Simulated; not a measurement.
# Preparing ZnO (P6_3mc) as a host crystal

Before any defect goes in: ZnO (P6_3mc) at rest, and how it screens a charge.

Calculated with an electronic-structure code; plane-wave PAW DFT, PBEsol; relaxation of the host's cell and atoms; PAW set soft_1, in the first sound run; inputs show where later runs differ.

Most raw output is cut from this account.

### Step 1. The structure

The structure is hexagonal, space group P6_3mc (No. 186). Conventional cell: a = 3.237 Å, b = 3.237 Å, c = 5.222 Å, α = 90.00°, β = 90.00°, γ = 120.00°. Zn has 4 O at 1.97 to 1.98 Å nearest. O has 4 Zn at 1.97 to 1.98 Å nearest. Farther neighbours and most contacts between anions are not listed.

### Step 2. Host cell relaxation

Lattice and positions are set free, within the symmetry that the program keeps.

Input file cell/input.yaml:

```yaml
crystal:
  lattice:
    - [3.237351, 0.0, 0.0]
    - [-1.6186755, 2.8036282, 0.0]
    - [0.0, 0.0, 5.2220613]
  atoms:
    - { symbol: Zn, position: [0.66666667, 0.33333333, 0.5005917] }
    - { symbol: Zn, position: [0.33333333, 0.66666667, 0.0005917] }
    - { symbol: O, position: [0.66666667, 0.33333333, 0.8797183] }
    - { symbol: O, position: [0.33333333, 0.66666667, 0.3797183] }
basis:
  ecutwfc: 420
  xc_grid: 2
hamiltonian:
  xc: pbesol
  pseudopotentials: { kind: paw, paw: { folder: soft_1 }, xc_functional: pbe }
kpoints:
  mp_grid: { grid: [10, 10, 6] }
scf:
  occupations: { method: fixed }
  max_iter: 100
relax:
  f_tol: 0.005
  max_steps: 60
  cell: {}
output:
  forces: true
  stress: true
checkpoint:
  write: "../cell.run"
  compress: false
  write_wavefunctions: false
  write_every: 100000
```

Run with:

```
dft run input.yaml --threads 32 --pin off --max-ram 84787MiB --backend cuda --events-out ev --progress --plain --runs-dir out --max-vram 78GiB
```

Wall time 1.7 s (1 × NVIDIA GB200 with 32 threads of Arm Neoverse V2, shared host); peak memory 1 GiB.

The steps of the relaxation:

```tsv
step	energy less that of the first step (eV)	largest force component (eV/Å)	pressure (GPa)	volume (Å³)
1	0.0000	0.0005	-0.75	47.40
2	-0.0008	0.0003	-0.36	47.27
3	-0.0013	0.0013	0.01	47.15
4*	-0.0004	0.0013	-0.01	47.15
```

Relaxation steps marked * repeat the geometry before them on a plane-wave basis chosen anew for their cell, so energy and pressure can jump there.

The run keeps the 12 symmetry operations that it works with, so distortions that break them were not tested.

```tsv
conventional cell, symmetrised	before	after	change
a (Å)	3.237	3.231	-0.2 %
b (Å)	3.237	3.231	-0.2 %
c (Å)	5.222	5.215	-0.1 %
volume (Å³/atom)	11.85	11.79	-0.5 %
```

Final coordinates:

```xyz
4
Lattice="3.2312 0.0000 0.0000 -1.6156 2.7983 0.0000 0.0000 0.0000 5.2151" Properties=species:S:1:pos:R:3 pbc="T T T"
Zn    1.6156    0.9328    2.6109
Zn    0.0000    1.8656    0.0033
O     1.6156    0.9328    4.5876
O     0.0000    1.8656    1.9800
```

This step gave:

| Quantity | Value |
| --- | --- |
| pressure | -0.01308 GPa |

The cell shrank by 0.5 % in volume.

### Step 3. Dielectric tensors of the host

The response to a uniform electric field gives the electronic dielectric tensor.

This step: plane-wave PAW DFPT, PBEsol; dielectric tensors, Born charges and zone-centre modes of the host; PAW set soft_1.

Input file eps/input.yaml:

```yaml
crystal:
  lattice:
    - [3.2312179553, 0.0, 0.0]
    - [-1.6156089777, 2.7983168345, 0.0]
    - [0.0, 0.0, 5.2151142287]
  atoms:
    - { symbol: Zn, position: [0.6666666667, 0.3333333333, 0.5006413159] }
    - { symbol: Zn, position: [0.3333333333, 0.6666666667, 0.0006413159] }
    - { symbol: O, position: [0.6666666667, 0.3333333333, 0.8796686841] }
    - { symbol: O, position: [0.3333333333, 0.6666666667, 0.3796686841] }
basis:
  ecutwfc: 420
hamiltonian:
  xc: pbesol
  pseudopotentials: { kind: paw, paw: { folder: soft_1 }, xc_functional: pbe }
kpoints:
  mp_grid: { grid: [9, 9, 5] }
scf:
  occupations: { method: fixed }
  max_iter: 100
phonons:
  method: dfpt
  dielectric: true
  rigid_motions: translations
```

Elapsed: 9.2 s, on 1 × NVIDIA GB200 with 32 threads; peak memory 2.2 GiB; 86 s of CPU time.

Electronic dielectric tensor:

```
5.30 0.00 0.00
0.00 5.30 0.00
0.00 0.00 5.34
```

Static dielectric tensor:

```
10.07  0.00  0.00
 0.00 10.07  0.00
 0.00  0.00 10.93
```

The principal values of the electronic dielectric tensor are 5.30, 5.30 and 5.34. The principal values of the static dielectric tensor are 10.07, 10.07 and 10.93.

### Step 4. Defect free supercell relaxed in its symmetry

This cell, the one that will hold the defects, is built from the relaxed host. Its coarser k-points can move the atoms a little, so it is relaxed from the symmetric sites, as the reference for the test of stability.

This step: plane-wave PAW DFT, PBEsol; relaxation of the defect-free supercell in its symmetry; PAW set soft_1.

System of this step: ZnO (P6_3mc). The cell holds 72 atoms: 36 Zn and 36 O. Its edges and angles: a = 9.694 Å, b = 9.694 Å, c = 10.430 Å, α = 90.0°, β = 90.0°, γ = 120.0°.

Input file pristine.symmetric/input.yaml:

```yaml
crystal:
  lattice:
    - [9.6936538659, 0.0, 0.0]
    - [-4.846826933, 8.3949505034, 0.0]
    - [0.0, 0.0, 10.4302284574]
  atoms:
    - { symbol: Zn, position: [0.2222222222, 0.1111111111, 0.250320658] }
    - { symbol: Zn, position: [0.1111111111, 0.2222222222, 0.000320658] }
    - { symbol: O, position: [0.2222222222, 0.1111111111, 0.439834342] }
    - { symbol: O, position: [0.1111111111, 0.2222222222, 0.189834342] }
    - { symbol: Zn, position: [0.2222222222, 0.1111111111, 0.750320658] }
    - { symbol: Zn, position: [0.1111111111, 0.2222222222, 0.500320658] }
    - { symbol: O, position: [0.2222222222, 0.1111111111, 0.939834342] }
    - { symbol: O, position: [0.1111111111, 0.2222222222, 0.689834342] }
[... 60 atom lines left out ...]
    - { symbol: Zn, position: [0.8888888889, 0.7777777778, 0.750320658] }
    - { symbol: Zn, position: [0.7777777778, 0.8888888889, 0.500320658] }
    - { symbol: O, position: [0.8888888889, 0.7777777778, 0.939834342] }
    - { symbol: O, position: [0.7777777778, 0.8888888889, 0.689834342] }
basis:
  ecutwfc: 420
  xc_grid: 2
hamiltonian:
  xc: pbesol
  pseudopotentials: { kind: paw, paw: { folder: soft_1 }, xc_functional: pbe }
kpoints:
  mp_grid: { grid: [1, 1, 1] }
scf:
  occupations: { method: fermi_dirac, width: 0.01 }
  max_iter: 100
  lower_state_search: "off"
output:
  forces: true
relax:
  f_tol: 0.015
  max_steps: 60
  escape_saddle: false
checkpoint:
  write: "../pristine.symmetric.run"
  compress: false
  write_wavefunctions: false
  write_every: 100000
```

Wall time 1.5 s (1 × NVIDIA GB200 with 32 threads); peak memory 1.1 GiB.

Hardly anything moved in the relaxation; the energy changed by under 0.2 meV an atom.

### Step 5. Defect free supercell relaxed from displaced atoms

This step: plane-wave PAW DFT, PBEsol; relaxation of the defect-free supercell from random displacements, a test of the host's stability; PAW set soft_1.

pristine.rattled/input.yaml, as its differences from pristine.symmetric/input.yaml of step 4:

```diff
@@ -94,6 +94,6 @@
   f_tol: 0.015
-  max_steps: 60
-  escape_saddle: false
+  max_steps: 120
+  random_displacement: { amplitude: 0.06, seed: 3191 }
 checkpoint:
-  write: "../pristine.symmetric.run"
+  write: "../pristine.rattled.run"
   compress: false
```

Elapsed: 2.3 s, on 1 × NVIDIA GB200 with 32 threads; peak memory 1.1 GiB.

Relaxation path:

```tsv
step	energy less that of the first step (eV)	largest force component (eV/Å)
1	0.0000	1.2297
2	-0.8295	0.8182
3	-1.4908	0.0121
4	-1.4908	0.0121
```

The relaxation ends 21 meV an atom lower than the displaced start, with a largest force component of 0.012 eV/Å.

### Step 6. Host on a dense mesh

This step: plane-wave PAW DFT, PBEsol; single point of the defect-free host, a test of the k-point sampling; PAW set soft_1.

System of this step: ZnO (P6_3mc). Symmetry: P6_3mc, No. 186, hexagonal system. The conventional cell has a = 3.231 Å, b = 3.231 Å, c = 5.215 Å, α = 90.00°, β = 90.00°, γ = 120.00°. Zn has 4 O at 1.97 to 1.98 Å nearest. O has 4 Zn at 1.97 to 1.98 Å nearest. Farther neighbours and most contacts between anions are not listed.

dense/input.yaml, as its differences from eps/input.yaml of step 3:

```diff
@@ -12,2 +12,3 @@
   ecutwfc: 420
+  xc_grid: 2
 hamiltonian:
@@ -16,9 +17,11 @@
 kpoints:
-  mp_grid: { grid: [9, 9, 5] }
+  mp_grid: { grid: [10, 10, 6] }
 scf:
-  occupations: { method: fixed }
+  occupations: { method: fermi_dirac, width: 0.01 }
   max_iter: 100
-phonons:
-  method: dfpt
-  dielectric: true
-  rigid_motions: translations
+  lower_state_search: "off"
+checkpoint:
+  write: "../dense.run"
+  compress: false
+  write_wavefunctions: false
+  write_every: 100000
```

Elapsed: 0.89 s, on 1 × NVIDIA GB200 with 32 threads; peak memory 0.97 GiB.

### Step 7. Defect free supercell at the zone centre

The supercell is run at the zone centre, to see how far that sampling misses the dense mesh.

System of this step: ZnO (P6_3mc). The cell holds 72 atoms: 36 Zn and 36 O. Its edges and angles: a = 9.694 Å, b = 9.694 Å, c = 10.430 Å, α = 90.0°, β = 90.0°, γ = 120.0°.

pristine.sampling_gamma/input.yaml, as its differences from pristine.rattled/input.yaml of step 5:

```diff
@@ -90,10 +90,4 @@
   lower_state_search: "off"
-output:
-  forces: true
-relax:
-  f_tol: 0.015
-  max_steps: 120
-  random_displacement: { amplitude: 0.06, seed: 3191 }
 checkpoint:
-  write: "../pristine.rattled.run"
+  write: "../pristine.sampling_gamma.run"
   compress: false
```

The job ended after 1.1 s (1 × NVIDIA GB200 with 32 threads; peak memory 1.1 GiB).

### Step 8. Defect free supercell at the quarter point

The supercell is run at one point off the zone centre, to see how far that sampling misses the dense mesh.

pristine.sampling_quarter/input.yaml, as its differences from pristine.sampling_gamma/input.yaml of step 7:

```diff
@@ -85,3 +85,3 @@
 kpoints:
-  mp_grid: { grid: [1, 1, 1] }
+  mp_grid: { grid: [1, 1, 1], shift: [0.25, 0.25, 0.25] }
 scf:
@@ -91,3 +91,3 @@
 checkpoint:
-  write: "../pristine.sampling_gamma.run"
+  write: "../pristine.sampling_quarter.run"
   compress: false
```

Wall time 1.3 s (1 × NVIDIA GB200 with 32 threads); peak memory 1.3 GiB; 3.2 s of CPU time.

### Step 9. Results

* primitive cell vectors, lengths: 3.231, 3.231, 5.215 Å
* electronic dielectric constant: principal values (5.30, 5.30, 5.34)
* static dielectric constant: principal values (10.07, 10.07, 10.93)
* gap on the k-mesh of the response run (PBEsol): 0.70 eV
* supercell relaxed in its symmetry less the displaced and relaxed one: 0.000 eV
* energy an atom at the zone centre alone less that on the dense mesh: 0.033 eV
* energy an atom at one point at (¼, ¼, ¼) less that on the dense mesh: -0.009 eV

In words: Step 5: The energy fell by 1.491 eV from the randomly displaced start; the atoms end within 0.005 Å of the sites as typed, once the mean shift is taken out. The displaced cell ends within 0.01 eV of the symmetric one relaxed in its symmetry, so no lower structure shows in this supercell. The k-mesh can miss the band edges, so this gap is an upper bound at this level. All at zero temperature.

[Logs are printed without paths, hosts, clocks, repeated set-up lines and the standing remarks that a program may print on its own settings, such as how far it seeks lower states.]

[Hosts, paths, dates, database ids (printed as entryN), source tags and the programs' standing remarks are cut or masked in the printed files.]

[Runs of the host that timed out are not shown.]

[For some hosts the program warned that the k-mesh of the response run may be too coarse for force constants and the static dielectric constant; such warnings are not always shown.]

[The program warned that the k-mesh of a response run behind this text may be too coarse: force constants, and the static dielectric constant and all else formed from them, are not shown converged.]
